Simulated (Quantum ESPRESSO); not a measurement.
**Bands by layer and vacuum level of monolayer T-CdCl2, strain -4 %**

Wanted: the bands by layer, the work function or ionisation potential, and valence spectra of monolayer T-CdCl2, strain -4 %. Spin–orbit coupling is left out of the bands unless a step names it.

Calculated with Quantum ESPRESSO 7.5; DFT, PBEsol, plane waves, ultrasoft GBRV pseudopotentials, scalar-relativistic.

### 1. Starting point

The cell holds 3 atoms: 2 Cl and 1 Cd. Its edges and angles: a = 3.696 Å, b = 3.696 Å, c = 17.910 Å, α = 90.0°, β = 90.0°, γ = 120.0°. It derives from CdCl2. How the cell was made: sheets cut from a layered crystal; 1 sheet; biaxial strain (%): -4. Regions: L1, 1 atom (1 Cl); L2, 1 atom (1 Cd); L3, 1 atom (1 Cl). Vacuum lies along c.

### 2. Relaxing the atoms

Levels and vacuum steps follow bond lengths, so the atoms are relaxed first. A dispersion term is on.

Input file relax.in:

```
&control
  calculation = 'relax'
  prefix = 'pes'
  outdir = './tmp'
  pseudo_dir = './pp'
  tprnfor = .true.
  nstep = 45
  forc_conv_thr = 0.00117
/
&system
  ibrav = 0
  nat = 3
  ntyp = 2
  ecutwfc = 40.0
  ecutrho = 200.0
  occupations = 'smearing'
  nbnd = 21
  smearing = 'fd'
  degauss = 0.00147
  vdw_corr = 'dft-d3'
  dftd3_version = 4
/
&electrons
  conv_thr = 1.8e-08
  mixing_beta = 0.3
  electron_maxstep = 120
  mixing_mode = 'local-TF'
/
&ions
/
ATOMIC_SPECIES
Cl 35.4500 cl_pbesol_v1.4.uspp.F.UPF
Cd 112.4140 cd_pbesol_v1.uspp.F.UPF
CELL_PARAMETERS angstrom
 3.696000000 0.000000000 0.000000000
 -1.848000000 3.200829893 0.000000000
 0.000000000 0.000000000 17.910000000
ATOMIC_POSITIONS crystal
Cl 0.333333333 0.666666667 0.581239531
Cd 0.666666667 0.333333333 0.500000000
Cl 0.000000000 0.000000000 0.418760469
K_POINTS automatic
6 6 1 0 0 0
```

The run is started by

```
$ OMP_NUM_THREADS=1 mpirun -n 4 pw.x -nk 4 -in relax.in > relax.out
```

Output:

```text
Program PWSCF v.7.5 starts

     This program is part of the open-source Quantum ESPRESSO suite
     for quantum simulation of materials; please cite
         "P. Giannozzi et al., J. Phys.:Condens. Matter 21 395502 (2009);
         "P. Giannozzi et al., J. Phys.:Condens. Matter 29 465901 (2017);
         "P. Giannozzi et al., J. Chem. Phys. 152 154105 (2020);
          URL
     in publications or presentations arising from this work. More details at

     Parallel version (MPI & OpenMP), running on       4 processor cores
     Number of MPI processes:                 4
     Threads/MPI process:                     1

     MPI processes distributed on     1 nodes
     113007 MiB available memory on the printing compute node when the environment starts

     Current dimensions of program PWSCF are:
     Max number of different atomic species (ntypx) = 10
     Max number of k-points (npk) =  40000
     Max angular momentum in pseudopotentials (lmaxx) =  4
     Message from routine setup:
     using ibrav=0 with symmetry is DISCOURAGED, use correct ibrav instead

     K-points division:     npool     =       4
     Subspace diagonalization in iterative solution of the eigenvalue problem:
     a serial algorithm will be used

     G-vector sticks info
     --------------------
     sticks:   dense  smooth     PW     G-vecs:    dense   smooth      PW
     Sum         673     547    163                68349    48815    8097

     Using Slab Decomposition

     bravais-lattice index     =            0
     lattice parameter (alat)  =       6.9844  a.u.
     unit-cell volume          =    1429.8377 (a.u.)^3
     number of atoms/cell      =            3
     number of atomic types    =            2
     number of electrons       =        26.00
     number of Kohn-Sham states=           21
     kinetic-energy cutoff     =      40.0000  Ry
     charge density cutoff     =     200.0000  Ry
     scf convergence threshold =      1.8E-08
     mixing beta               =       0.3000
     number of iterations used =            8  local-TF  mixing
     energy convergence thresh.=      1.0E-04
     force convergence thresh. =      1.2E-03
     Exchange-correlation= SLA  PW   PSX  PSC
                           (   1   4  10   8   0   0   0)
     nstep                     =           45

     celldm(1)=   6.984428  celldm(2)=   0.000000  celldm(3)=   0.000000
     celldm(4)=   0.000000  celldm(5)=   0.000000  celldm(6)=   0.000000

     crystal axes: (cart. coord. in units of alat)
               a(1) = (   1.000000   0.000000   0.000000 )
               a(2) = (  -0.500000   0.866025   0.000000 )
               a(3) = (   0.000000   0.000000   4.845779 )

     reciprocal axes: (cart. coord. in units 2 pi/alat)
               b(1) = (  1.000000  0.577350 -0.000000 )
               b(2) = (  0.000000  1.154701  0.000000 )
               b(3) = (  0.000000 -0.000000  0.206365 )

     PseudoPot. # 1 for Cl read from file:
     ./pp/cl_pbesol_v1.4.uspp.F.UPF
     Pseudo is Ultrasoft + core correction, Zval =  7.0
     Generated by new atomic code, or converted to UPF format
     Using radial grid of  909 points,  6 beta functions with:
                l(1) =   0
                l(2) =   0
                l(3) =   1
                l(4) =   1
                l(5) =   2
                l(6) =   2
     Q(r) pseudized with  8 coefficients,  rinner =    1.300   1.300   1.300
                                                       1.300   1.300

     PseudoPot. # 2 for Cd read from file:
     ./pp/cd_pbesol_v1.uspp.F.UPF
     Pseudo is Ultrasoft + core correction, Zval = 12.0
     Generated by new atomic code, or converted to UPF format
     Using radial grid of  889 points,  6 beta functions with:
                l(1) =   0
                l(2) =   0
                l(3) =   1
                l(4) =   1
                l(5) =   2
                l(6) =   2
     Q(r) pseudized with  6 coefficients,  rinner =    1.000   1.000   1.000
                                                       1.000   1.000

     atomic species   valence    mass     pseudopotential
     Cl                7.00    35.45000     Cl( 1.00)
     Cd               12.00   112.41400     Cd( 1.00)

     12 Sym. Ops., with inversion, found ( 6 have fractional translation)

   Cartesian axes

     site n.     atom                  positions (alat units)
         1        Cl     tau(   1) = (  -0.0000000   0.5773503   2.8165584  )
         2        Cd     tau(   2) = (   0.5000000   0.2886751   2.4228896  )
         3        Cl     tau(   3) = (   0.0000000   0.0000000   2.0292208  )

     --------------------------------------------
     DFT-D3 Dispersion Correction (3-body terms):
     --------------------------------------------
       Reference C6 values for interpolation:

         atom   Coordination number   C6
         Cl         0.000           184.69
         Cl         0.997           180.80
         Cd         0.000           936.38
         Cd         1.954           526.90

       Values used:

         atom   Coordination number  R0_AB[au]  C6      C8
         Cl         2.856            2.933    180.80   7543.49
         Cd         6.357            3.271    526.90  49267.81
         Cl         2.856            2.933    180.80   7543.49

         Molecular C6 ( Ry / a.u.^6 ) =      2468.21

     number of k points=     7  Fermi-Dirac smearing, width (Ry)=  0.0015
                       cart. coord. in units 2pi/alat
        k(    1) = (   0.0000000   0.0000000   0.0000000), wk =   0.0555556
        k(    2) = (   0.0000000   0.1924501   0.0000000), wk =   0.3333333
        k(    3) = (   0.0000000   0.3849002   0.0000000), wk =   0.3333333
        k(    4) = (   0.0000000  -0.5773503   0.0000000), wk =   0.1666667
        k(    5) = (   0.1666667   0.2886751   0.0000000), wk =   0.3333333
        k(    6) = (   0.1666667   0.4811252   0.0000000), wk =   0.6666667
        k(    7) = (   0.3333333   0.5773503   0.0000000), wk =   0.1111111

     Dense  grid:    68349 G-vectors     FFT dimensions: (  36,  36, 160)

     Smooth grid:    48815 G-vectors     FFT dimensions: (  30,  30, 144)

     Estimated max dynamical RAM per process >     107.84 MB

     Estimated total dynamical RAM >     381.29 MB

     Check: negative core charge=   -0.000001

     Initial potential from superposition of free atoms

     starting charge      25.4999, renormalised to      26.0000

     negative rho (up, down):  5.158E-02 0.000E+00
     Starting wfcs are   17 randomized atomic wfcs +    4 random wfcs

     total cpu time spent up to now is        2.8 secs

[...]
Forces acting on atoms (cartesian axes, Ry/au):

     atom    1 type  1   force =     0.00000000    0.00000000    0.00125427
     atom    2 type  2   force =     0.00000000    0.00000000    0.00000000
     atom    3 type  1   force =     0.00000000    0.00000000   -0.00125427

     Total force =     0.001774     Total SCF correction =     0.000045
     Energy error            =      1.8E-04 Ry
     Gradient error          =      1.3E-03 Ry/Bohr

     number of scf cycles    =   5
     number of bfgs steps    =   4

     energy             old  =    -181.1560732409 Ry
     energy             new  =    -181.1562490244 Ry

     CASE: energy            _new < energy            _old

     new trust radius        =       0.0089355985 bohr
     new conv_thr            =       0.0000000002 Ry

ATOMIC_POSITIONS (crystal)
Cl               0.3333333330        0.6666666670        0.5835542946
Cd               0.6666666670        0.3333333330        0.5000000000
Cl              -0.0000000000       -0.0000000000        0.4164457054

     XML data file
     NEW-OLD atomic charge density approx. for the potential

     Check: negative core charge=   -0.000001

[...]
per-process dynamical memory:    63.3 Mb

     Self-consistent Calculation

[...]
Threshold (ethr) on eigenvalues was too large:
     Diagonalizing with lowered threshold

[...]
total energy              =    -181.15626043 Ry
[...]
iteration #  4     ecut=    40.00 Ry     beta= 0.30
     Davidson diagonalization with overlap
     ethr =  3.78E-10,  avg # of iterations =  1.9

[...]
total cpu time spent up to now is       85.5 secs

     total energy              =    -181.15626040 Ry
     estimated scf accuracy    <       0.00000006 Ry

     iteration #  5     ecut=    40.00 Ry     beta= 0.30
     Davidson diagonalization with overlap
     ethr =  2.18E-10,  avg # of iterations =  2.0

     negative rho (up, down):  4.900E-02 0.000E+00

     total cpu time spent up to now is       86.9 secs

     total energy              =    -181.15626041 Ry
     estimated scf accuracy    <       0.00000001 Ry

     iteration #  6     ecut=    40.00 Ry     beta= 0.30
     Davidson diagonalization with overlap
     ethr =  5.24E-11,  avg # of iterations =  1.0

     negative rho (up, down):  4.899E-02 0.000E+00

     total cpu time spent up to now is       88.1 secs

     total energy              =    -181.15626041 Ry
     estimated scf accuracy    <       0.00000001 Ry

     iteration #  7     ecut=    40.00 Ry     beta= 0.30
     Davidson diagonalization with overlap
     ethr =  3.94E-11,  avg # of iterations =  1.4

     negative rho (up, down):  4.898E-02 0.000E+00

     total cpu time spent up to now is       89.5 secs

     total energy              =    -181.15626042 Ry
     estimated scf accuracy    <          3.2E-09 Ry

     iteration #  8     ecut=    40.00 Ry     beta= 0.30
     Davidson diagonalization with overlap
     ethr =  1.25E-11,  avg # of iterations =  2.0

     negative rho (up, down):  4.897E-02 0.000E+00

     total cpu time spent up to now is       90.8 secs

     total energy              =    -181.15626043 Ry
     estimated scf accuracy    <          3.1E-09 Ry

     iteration #  9     ecut=    40.00 Ry     beta= 0.30
     Davidson diagonalization with overlap
     ethr =  1.18E-11,  avg # of iterations =  2.0

     negative rho (up, down):  4.897E-02 0.000E+00

     total cpu time spent up to now is       92.1 secs

     total energy              =    -181.15626043 Ry
     estimated scf accuracy    <          2.8E-10 Ry

     iteration # 10     ecut=    40.00 Ry     beta= 0.30
     Davidson diagonalization with overlap
     ethr =  1.09E-12,  avg # of iterations =  4.3

     negative rho (up, down):  4.897E-02 0.000E+00

     total cpu time spent up to now is       93.6 secs

     total energy              =    -181.15626044 Ry
     estimated scf accuracy    <          4.6E-10 Ry

     iteration # 11     ecut=    40.00 Ry     beta= 0.30
     Davidson diagonalization with overlap
     ethr =  1.09E-12,  avg # of iterations =  2.0

     negative rho (up, down):  4.897E-02 0.000E+00

     total cpu time spent up to now is       94.6 secs

     End of self-consistent calculation

          k = 0.0000 0.0000 0.0000 (  6015 PWs)   bands (ev):

[...]
3.5448   4.4382   5.4969   5.5324   5.5324

          k = 0.0000 0.1925 0.0000 (  6068 PWs)   bands (ev):

[...]
3.9064   4.3307   5.1000   5.7773   5.8693

          k = 0.0000 0.3849 0.0000 (  6122 PWs)   bands (ev):

[...]
4.7584   5.2710   5.6553   5.8681   5.9542

          k = 0.0000-0.5774 0.0000 (  6116 PWs)   bands (ev):

   -17.2761 -17.2201 -10.4688 -10.4471 -10.1833  -9.9275  -9.8860  -7.4691
    -7.0301  -5.6411  -5.4987  -4.3179  -4.1305   0.7621   2.7300   5.0239
     5.0356   5.7865   6.5059   6.5989   6.9119

          k = 0.1667 0.2887 0.0000 (  6119 PWs)   bands (ev):

   -17.5256 -17.2516 -10.4507 -10.3969 -10.2076 -10.1462 -10.0554  -7.2931
    -5.8504  -5.6850  -5.0369  -4.4476  -4.3689   1.2204   3.6711   4.0330
     4.5909   4.6900   5.4529   5.4824   6.3200

          k = 0.1667 0.4811 0.0000 (  6123 PWs)   bands (ev):

   -17.2848 -17.2141 -10.4135 -10.3597 -10.1601 -10.0441  -9.9622  -7.4406
    -6.6605  -5.8966  -5.5567  -4.5126  -4.2965   1.1629   3.4112   4.6394
     5.4662   5.6014   6.1011   6.3725   6.7185

          k = 0.3333 0.5774 0.0000 (  6105 PWs)   bands (ev):

   -17.2020 -17.2020 -10.2972 -10.2972 -10.1027 -10.1027 -10.0459  -7.4403
    -6.2885  -6.2885  -6.1011  -4.4873  -4.4873   1.3580   4.0858   4.0858
     6.0361   6.3823   6.7207   6.7207   7.1249

     the Fermi energy is    -2.2023 ev

!    total energy              =    -181.15626044 Ry
     estimated scf accuracy    <          2.7E-11 Ry
     smearing contrib. (-TS)   =       0.00000000 Ry
     internal energy E=F+TS    =    -181.15626044 Ry

     The total energy is F=E-TS. E is the sum of the following terms:
     one-electron contribution =    -698.16352560 Ry
     hartree contribution      =     358.86252008 Ry
     xc contribution           =     -57.82272157 Ry
     ewald contribution        =     215.99753723 Ry
     DFT-D3 Dispersion         =      -0.03007058 Ry

     convergence has been achieved in  11 iterations

     negative rho (up, down):  4.897E-02 0.000E+00

     Forces acting on atoms (cartesian axes, Ry/au):

     atom    1 type  1   force =     0.00000000   -0.00000000    0.00002185
     atom    2 type  2   force =     0.00000000    0.00000000    0.00000000
     atom    3 type  1   force =     0.00000000    0.00000000   -0.00002185

     Total force =     0.000031     Total SCF correction =     0.000011
     SCF correction compared to forces is large: reduce conv_thr to get better values
     Energy error            =      1.1E-05 Ry
     Gradient error          =      2.2E-05 Ry/Bohr

     bfgs converged in   6 scf cycles and   5 bfgs steps
     (criteria: energy <  1.0E-04 Ry, force <  1.2E-03 Ry/Bohr)

     End of BFGS Geometry Optimization

     Final energy             =    -181.1562604371 Ry

     File ./tmp/pes.bfgs deleted, as requested
Begin final coordinates

ATOMIC_POSITIONS (crystal)
Cl               0.3333333330        0.6666666670        0.5835542946
Cd               0.6666666670        0.3333333330        0.5000000000
Cl              -0.0000000000       -0.0000000000        0.4164457054
End final coordinates

     XML data file, charge density, pseudopotentials, collected wavefunctions

     Called by init_run:

     Called by electrons:

     Called by c_bands:

     Called by *egterg:

     Called by h_psi:
                                        0.00s GPU  (     478 calls)

     General routines

     Parallel routines

=------------------------------------------------------------------------------=
   JOB DONE.
=------------------------------------------------------------------------------=
```

Elapsed: 96 s, on 4 MPI ranks of Intel Xeon at 2.70GHz, shared host.

Relaxation path:

```
step  energy less that of the first step (eV)  largest force (eV/Å)
   1                                   0.0000                0.2867
   2                                  -0.0031                0.2453
   3                                  -0.0060                0.1995
   4                                  -0.0092                0.1318
   5                                  -0.0116                0.0322
   6                                  -0.0118                0.0006
```

The atoms that moved most (Å):

```
atom     dx     dy      dz  length
 Cl1  0.000  0.000   0.041   0.041
 Cl3  0.000  0.000  -0.041   0.041
```

The relaxed structure:

```xyz
3
Lattice="3.6960 0.0000 0.0000 -1.8480 3.2008 0.0000 0.0000 0.0000 17.9100" Properties=species:S:1:pos:R:3
Cl    0.0000    2.1339   10.4515
Cd    1.8480    1.0669    8.9550
Cl    0.0000    0.0000    7.4585
```

This step gave:

* free energy: -2464.7565 eV
* Fermi energy: -2.202 eV
* gap on the k-mesh: 3.999 eV

The relaxation ends 3.9 meV an atom lower, with a largest force of 5.6e-4 eV/Å.

(Part 1 of 4 ends here.)

[Logs are printed without paths, hosts, clocks, repeated set-up lines and the standing remarks that a program may print on its own settings, such as how far it seeks lower states.]

[Hosts, paths, dates, database ids (printed as entryN), source tags and the programs' standing remarks are cut or masked in the printed files.]

[Maps of the electrostatic potential energy from the unnamed code leave out the sawtooth potential of an applied field or a dipole correction, so their vacuum need not be flat; work functions include it.]
